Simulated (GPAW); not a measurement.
# BaO (Fm-3m): one start, several treatments of the self-energy

Aim: compare treatments of exchange, screening and correlation for the gap of BaO (Fm-3m).

Main program and level: GPAW 26.7.0; PBE and many-body steps on it, plane waves.

The database entry behind the starting cell differs from later determinations by our own check (about 0.7 % short), so it need not match the best structure at ambient conditions.

### Step 1. Set-up

Symmetry: Fm-3m, No. 225, cubic system. Conventional cell: a = 5.500 Å, b = 5.500 Å, c = 5.500 Å, α = 90.00°, β = 90.00°, γ = 90.00°. Ba has 6 O at 2.75 Å nearest. Nearest to O lie 6 Ba at 2.75 Å. Farther neighbours and most contacts between anions are not listed.

As a file:

```xyz
2
Lattice="0.0000 2.7500 2.7500 2.7500 0.0000 2.7500 2.7500 2.7500 0.0000" Properties=species:S:1:pos:R:3 pbc="T T T"
Ba    0.0000    0.0000    0.0000
O     2.7500    2.7500    2.7500
```

The cell and positions come from the Crystallography Open Database and are kept as given unless a step says otherwise. Spin-orbit coupling is left out unless a step names it.

### Step 2. Empty states on the mesh, 6×6×6 mesh, 228 bands

This step: GPAW 26.7.0; DFT, PBE, plane waves, PAW.

The sums over transitions need many empty states on a uniform mesh; this step solves for them.

run.py

```python
import json
import numpy as np
from gpaw.mpi import world
from gpaw import GPAW

calc = GPAW('gs.gpw').fixed_density(kpts={'size': (6, 6, 6), 'gamma': True},
    parallel={'domain': 1, 'band': 1},
    txt='nscf.txt')
calc.diagonalize_full_hamiltonian(nbands=228)
calc.write('full.gpw', mode='all')
res = {}
kpts = calc.get_ibz_k_points()
res['kpts'] = kpts
res['eigenvalues'] = [calc.get_eigenvalues(kpt=k) for k in range(len(kpts))]
res['n_electrons'] = calc.get_number_of_electrons()

if world.rank == 0:
    with open('result.json', 'w') as f:
        json.dump(res, f, default=lambda x: x.tolist())
```

Started as:

```bash
$ mpirun -n 4 gpaw python run.py
```

Numbers of over 12 decimals in the logs are rounded to 6 here.

The log of the run:

```text
Diagonalizing LCAO Hamiltonian
Converting LCAO to pw mode
convergence criteria:
- Maximum integral of absolute [eigenst]ate change: 4e-08 eV^2 / valence electron
maximum number of iterations: 100

SCF iterations
|iter     |     time |      energy | eigst |  dens |
|iter:   1|  |             | +2.12 |       |
|iter:   2|  |             | +0.81 |       |
|iter:   3|  |             | -0.19 |       |
[...]
|iter:   7|  |             | -5.60 |       |
|iter:   8|  |             | -6.89 |       |
|iter:   9|  |             | -7.95c|       |
SCF steps: 9
  __  _  _
 | _ |_)|_||  |
 |__||  | ||/\| - 26.7.0

Input parameters:
  mode=PW(ecut=600.0),
  convergence={'density': 1e-06, 'bands': -3},
  gpts=array([24, 24, 24]),
  kpts=MonkhorstPack(size=(6, 6, 6), gamma=True),
  maxiter=100,
  nbands=15,
  occupations=Occupations(name='fermi-dirac', width=0.001, fixmagmom=False),
  parallel={'domain': 1, 'band': 1},
  xc=XC(name='PBE')
Matrix size: 1411x1411
# Writing to full.gpw (mode='all')
  [... matrices ...]

timing:  # [seconds]
  Total: 11.244  # ━━━━━━━━━━━━━━━━━━━━━━━━━━━━━━━━━━━━━━━━━━━━━━━━━━━━━━━━━━
```

The job ended after 18 s (4 MPI ranks of Intel Xeon Platinum 8259CL at 2.50GHz (Skylake/Cascade Lake), shared host; peak memory 1.5 GiB; 72 s of CPU time).

This step gave:

```
gap                                                           : 1.921 eV
k of the valence top                                          : 0.5, 0.5, 0
k of the conduction bottom                                    : 0.5, 0.5, 0
least direct gap                                              : 1.921 eV
k points computed                                             : 16
lowest point of the top converged band, above the valence top : 163.3931 eV
```

On this mesh the gap is 1.921 eV.

### Step 3. G0W0, Godby-Needs plasmon pole

Now the one-shot GW correction: screening in the RPA, then the self-energy of the levels asked for.

This step: G0W0 with a vertex from the rALDA kernel on PBE, plane waves, PAW.

run.py

```python
import json
import numpy as np
from gpaw.mpi import world
from gpaw.response.g0w0 import G0W0

gw = G0W0('full.gpw',
    filename='gw',
    kpts=[0, 12],
    bands=(6, 10),
    ecut=175,
    nbands=218,
    integrate_gamma='WS',
    ppa=True,
    xc='rALDA',
    fxc_mode=None,
    fxc_modes=['GWP', 'GWS', 'GWG'],
    do_GW_too=True)
gw.calculate()
res = {mode: {k: v for k, v in r.items() if k != 'sigma_eskwn'}
       for mode, r in gw.all_results.items()}

if world.rank == 0:
    with open('result.json', 'w') as f:
        json.dump(res, f, default=lambda x: x.tolist())
```

Started as:

```bash
$ mpirun -n 4 gpaw python run.py
```

The log of the run:

```text
Using integrator: PointIntegrator
FrequencyGridDescriptor(from 0.000+0.000j to 0.000+27.211j eV, 2 points)
Nonperiodic BCs:  [False False False]
Using integrator: PointIntegrator
FrequencyGridDescriptor(from 0.000+0.000j to 0.000+27.211j eV, 2 points)
Nonperiodic BCs:  [False False False]
  ___  _ _ _
 |   || | | |
 | | || | | |
 |__ ||_____|
 |___|

BZ k-points: Symmetries present (total): 48

  [... matrices ...]
216 k-points: 6 x 6 x 6 Monkhorst-Pack grid + [1/12,1/12,1/12]
16 k-points in the irreducible part of the Brillouin zone
       k-points in crystal coordinates                weights
   0:     0.00000000    0.00000000    0.00000000          1/216
   1:     0.16666667    0.16666667    0.00000000          6/216
   2:     0.16666667    0.16666667    0.16666667          8/216
   3:     0.33333333    0.16666667    0.16666667         12/216
   4:     0.33333333    0.33333333   -0.33333333         12/216
   5:     0.33333333    0.33333333    0.00000000          6/216
   6:     0.33333333    0.33333333    0.16666667         24/216
   7:     0.33333333    0.33333333    0.33333333          8/216
   8:     0.50000000    0.33333333   -0.33333333         24/216
   9:     0.50000000    0.33333333   -0.16666667         12/216
          ...
  15:     0.50000000    0.50000000    0.50000000          4/216

Distributing spins, k-points and bands (1 x 2 x 4) over 4 processes
Number of blocks: 1

Quasi particle states:
k-points (IBZ indices): [0, 12]
Band range: (6, 10)
  [... matrices ...]
Computational parameters:
Plane wave cut-off: 175 eV
Number of bands: 218
Coulomb cutoff: None
Broadening: 0.1 eV

fxc modes: GW, GWG, GWP, GWS
Kernel: rALDA
Using Godby-Needs plasmon-pole approximation:
  Fitting energy: i*E0, E0 = 1.000 Hartree
Summing all q:

Calculating screened Coulomb potential
No Coulomb truncation
FrequencyGridDescriptor(from 0.000+0.000j to 0.000+27.211j eV, 2 points)
Removing empty qpoint cache files...

Calculating chi0 body with:
    Ground state adapter containing:
    Number of spins: 1
    Number of kpoints: 216
    Number of irreducible kpoints: 16
    Number of completely occupied states: 8
    Number of partially occupied states: 8
    Occupied states memory: 1.6875 M / cpu

    Linear response parametrization:
    q_c: [1.3877787807814457e-17, 1.3877787807814457e-17, 1.3877787807814457e-17]
    Number of frequency points: 2
    Planewave cutoff: 175.0
    Number of bands: 218
    Number of planewaves: 229
    Broadening (eta): 1e-06
    comm.size: 4
    kncomm.size: 4
    blockcomm.size: 1

    Memory estimate of potentially large arrays:
        chi0_wGG: 1.600372 M / cpu
Integrating chi0 body.

Symmetries of q_c:
    Direct symmetries (Uq -> q): 48
    Indirect symmetries (TUq -> q): 0
In total 48 allowed symmetries.

  [... matrices ...]
16 groups of equivalent kpoints. 92.592593% reduction.

Integral kind: response function
Integrating chi0 head and wings.

Symmetries of q_c:
    Direct symmetries (Uq -> q): 48
    Indirect symmetries (TUq -> q): 0
In total 48 allowed symmetries.

  [... matrices ...]
16 groups of equivalent kpoints. 92.592593% reduction.

Integral kind: response function wings
Calculating rALDA kernel at 175.0 eV cutoff
q point 0 complete
q point 1 complete
q point 2 complete
q point 3 complete
q point 4 complete
q point 5 complete
[...]
q point 9 complete
q point 10 complete
q point 11 complete
[... the further q-points ...]

Results:
f:      Occupation numbers
eps:     KS-eigenvalues [eV]
vxc:     KS vxc [eV]
exx:     Exact exchange [eV]
sigma:   Self-energies [eV]
dsigma:  Self-energy derivatives
Z:       Renormalization factors
qp:      QP-energies [eV]

k-point 0 (0): (0.000, 0.000, 0.000)                GWP
band       f     eps     vxc     exx   sigma  dsigma       Z      qp
                                                                  GWP
   6   1.000   6.953 -19.347 -24.457   4.235  -0.354   0.738   6.308
   7   1.000   6.953 -19.347 -24.457   4.235  -0.354   0.738   6.308
   8   0.000  11.041 -11.006  -6.715  -4.009  -0.194   0.838  11.277
   9   0.000  12.069 -11.272  -6.274  -4.342  -0.194   0.838  12.619
                                                                  GWS
   6   1.000   6.953 -19.347 -24.457   4.204  -0.293   0.774   6.252
   7   1.000   6.953 -19.347 -24.457   4.204  -0.293   0.774   6.252
[...]
GWG
[...]
GW
[...]
k-point 1 (12): (0.500, 0.500, 0.000)                GWP
band       f     eps     vxc     exx   sigma  dsigma       Z      qp
                                                                  GWP
[...]
GWS
[...]
GWG
[...]
GW
[...]
7   1.000   7.385 -20.198 -24.983   3.775  -0.308   0.764   6.612
   8   0.000   9.306  -9.633  -5.405  -3.789  -0.175   0.851   9.680
   9   0.000  13.458 -13.593  -8.488  -4.073  -0.192   0.839  14.323
```

Run time: 39 min. Hardware: 4 MPI ranks; peak memory 4.5 GiB.

Numbers from this step:

```
gap with the vertex in the polarisability    : 2.794 eV
gap with the vertex in the self-energy       : 3.538 eV
gap with the vertex in both                  : 3.307 eV
G0W0 gap on the points computed              : 3.067 eV
least direct G0W0 gap on the computed points : 3.067 eV
Z at the valence top                         : 0.7643
Z at the conduction bottom                   : 0.8509
starting gap on the mesh                     : 1.921 eV
k of the valence top                         : 0.5, 0.5, 0
k of the conduction bottom                   : 0.5, 0.5, 0
```

The gap on the mesh goes from 1.92 eV to 3.07 eV, a correction of +1.15 eV.

### Step 4. G0W0 with rALDA vertex

run.py, as its differences from that of step 3:

```diff
@@ -9,4 +9,4 @@
     bands=(6, 10),
-    ecut=175,
-    nbands=218,
+    ecut=105,
+    nbands=101,
     integrate_gamma='WS',
@@ -14,5 +14,3 @@
     xc='rALDA',
-    fxc_mode=None,
-    fxc_modes=['GWP', 'GWS', 'GWG'],
-    do_GW_too=True)
+    fxc_mode='GWG')
 gw.calculate()
```

Started as:

```bash
$ mpirun -n 4 gpaw python run.py
```

The log of the run:

```text
Using integrator: PointIntegrator
FrequencyGridDescriptor(from 0.000+0.000j to 0.000+27.211j eV, 2 points)
Nonperiodic BCs:  [False False False]
Using integrator: PointIntegrator
FrequencyGridDescriptor(from 0.000+0.000j to 0.000+27.211j eV, 2 points)
Nonperiodic BCs:  [False False False]
  ___  _ _ _
 |   || | | |
 | | || | | |
 |__ ||_____|
 |___|

BZ k-points: Symmetries present (total): 48

  [... matrices ...]
216 k-points: 6 x 6 x 6 Monkhorst-Pack grid + [1/12,1/12,1/12]
16 k-points in the irreducible part of the Brillouin zone
       k-points in crystal coordinates                weights
   0:     0.00000000    0.00000000    0.00000000          1/216
   1:     0.16666667    0.16666667    0.00000000          6/216
   2:     0.16666667    0.16666667    0.16666667          8/216
[...]
9:     0.50000000    0.33333333   -0.16666667         12/216
          ...
  15:     0.50000000    0.50000000    0.50000000          4/216

Distributing spins, k-points and bands (1 x 2 x 4) over 4 processes
Number of blocks: 1

Quasi particle states:
k-points (IBZ indices): [0, 12]
Band range: (6, 10)
  [... matrices ...]
Computational parameters:
Plane wave cut-off: 105 eV
Number of bands: 101
Coulomb cutoff: None
Broadening: 0.1 eV

fxc modes: GWG
Kernel: rALDA
Using Godby-Needs plasmon-pole approximation:
  Fitting energy: i*E0, E0 = 1.000 Hartree
Summing all q:

Calculating screened Coulomb potential
No Coulomb truncation
FrequencyGridDescriptor(from 0.000+0.000j to 0.000+27.211j eV, 2 points)
Removing empty qpoint cache files...

Calculating chi0 body with:
    Ground state adapter containing:
    Number of spins: 1
    Number of kpoints: 216
    Number of irreducible kpoints: 16
    Number of completely occupied states: 8
[...]
Linear response parametrization:
    q_c: [1.3877787807814457e-17, 1.3877787807814457e-17, 1.3877787807814457e-17]
    Number of frequency points: 2
    Planewave cutoff: 105.0
    Number of bands: 101
    Number of planewaves: 113
    Broadening (eta): 1e-06
    comm.size: 4
    kncomm.size: 4
    blockcomm.size: 1

    Memory estimate of potentially large arrays:
        chi0_wGG: 0.389679 M / cpu
Integrating chi0 body.

Symmetries of q_c:
    Direct symmetries (Uq -> q): 48
    Indirect symmetries (TUq -> q): 0
In total 48 allowed symmetries.

  [... matrices ...]
16 groups of equivalent kpoints. 92.592593% reduction.

Integral kind: response function
Integrating chi0 head and wings.

Symmetries of q_c:
    Direct symmetries (Uq -> q): 48
    Indirect symmetries (TUq -> q): 0
In total 48 allowed symmetries.

  [... matrices ...]
16 groups of equivalent kpoints. 92.592593% reduction.

Integral kind: response function wings
Calculating rALDA kernel at 105.0 eV cutoff
q point 0 complete
q point 1 complete
q point 2 complete
[...]
q point 10 complete
q point 11 complete
[... the further q-points ...]

Results:
f:      Occupation numbers
eps:     KS-eigenvalues [eV]
vxc:     KS vxc [eV]
exx:     Exact exchange [eV]
sigma:   Self-energies [eV]
dsigma:  Self-energy derivatives
Z:       Renormalization factors
qp:      QP-energies [eV]

k-point 0 (0): (0.000, 0.000, 0.000)                GWG
band       f     eps     vxc     exx   sigma  dsigma       Z      qp
                                                                  GWG
   6   1.000   6.953 -19.347 -24.457   4.548  -0.309   0.764   6.524
   7   1.000   6.953 -19.347 -24.457   4.548  -0.309   0.764   6.524
   8   0.000  11.041 -11.006  -6.715  -3.292  -0.163   0.860  11.900
[...]
k-point 1 (12): (0.500, 0.500, 0.000)                GWG
band       f     eps     vxc     exx   sigma  dsigma       Z      qp
                                                                  GWG
[...]
8   0.000   9.306  -9.633  -5.405  -3.221  -0.160   0.862  10.174
   9   0.000  13.458 -13.593  -8.488  -3.563  -0.178   0.849  14.767
```

The job ended after 8.1 min (4 MPI ranks; peak memory 2.6 GiB).

Numbers from this step:

```
quasiparticle gap on the points computed              : 3.184 eV
least direct quasiparticle gap on the computed points : 3.184 eV
Z at the valence top                                  : 0.7737
Z at the conduction bottom                            : 0.8623
starting gap on the mesh                              : 1.921 eV
k of the valence top                                  : 0.5, 0.5, 0
k of the conduction bottom                            : 0.5, 0.5, 0
```

Against G0W0 in GPAW (6×6×6 mesh, 218 bands, screening to 175 eV, Godby-Needs plasmon pole), the gap moves by +0.117 eV.

### Step 5. The runs together

Times are wall times on 4 MPI ranks of Intel Xeon Platinum 8259CL at 2.50GHz (Skylake/Cascade Lake), shared host, good to a factor of about two.

| run | mesh | bands | screening cutoff (eV) | DFT gap (eV) | gap on the mesh (eV) | direct (eV) | time |
| --- | --- | --- | --- | --- | --- | --- | --- |
| G0W0, Godby-Needs plasmon pole | 6×6×6 | 218 | 175 | 1.921 | 3.067 | 3.067 | 39 min |
| G0W0 with rALDA vertex | 6×6×6 | 101 | 105 | 1.921 | 3.184 | 3.184 | 8.1 min |

### Step 6. Outcome

```
G0W0, Godby-Needs plasmon pole : 3.067 eV
G0W0 with rALDA vertex         : 3.184 eV
known limits                   : not at the basis limit; no spin-orbit coupling
```

In words: G0W0 with rALDA vertex: +0.117 eV against G0W0, Godby-Needs plasmon pole, at other bands or cutoff, so not like for like. With the rALDA kernel as a vertex the gap is 2.79 eV (in the polarisability), 3.54 eV (in the self-energy) and 3.31 eV (in both), against 3.07 eV without. Bands and cutoff are finite, so the gap is not at the basis limit. The miss can reach some tenths of an eV and take either sign; the mesh is an error of its own. These stock PAW sets were not made for GW. In the G0W0 runs levels were corrected at 2 k points alone, so a gap called «on the mesh» is the least over those, and an edge elsewhere would be missed. The many-body steps are scalar-relativistic: spin-orbit coupling is not in them.

[Paths, hosts, dates, memory and timing lines, banners, echoed tables and standing remarks are left out of the program output.]

[Logs are printed without paths, hosts, clocks, repeated set-up lines and the standing remarks that a program may print on its own settings, such as how far it seeks lower states.]

[Runs of the session that timed out or met a known fault of the program may be left out.]

[Hosts, paths, dates, database ids (printed as entryN), source tags and the programs' standing remarks are cut or masked in the printed files.]
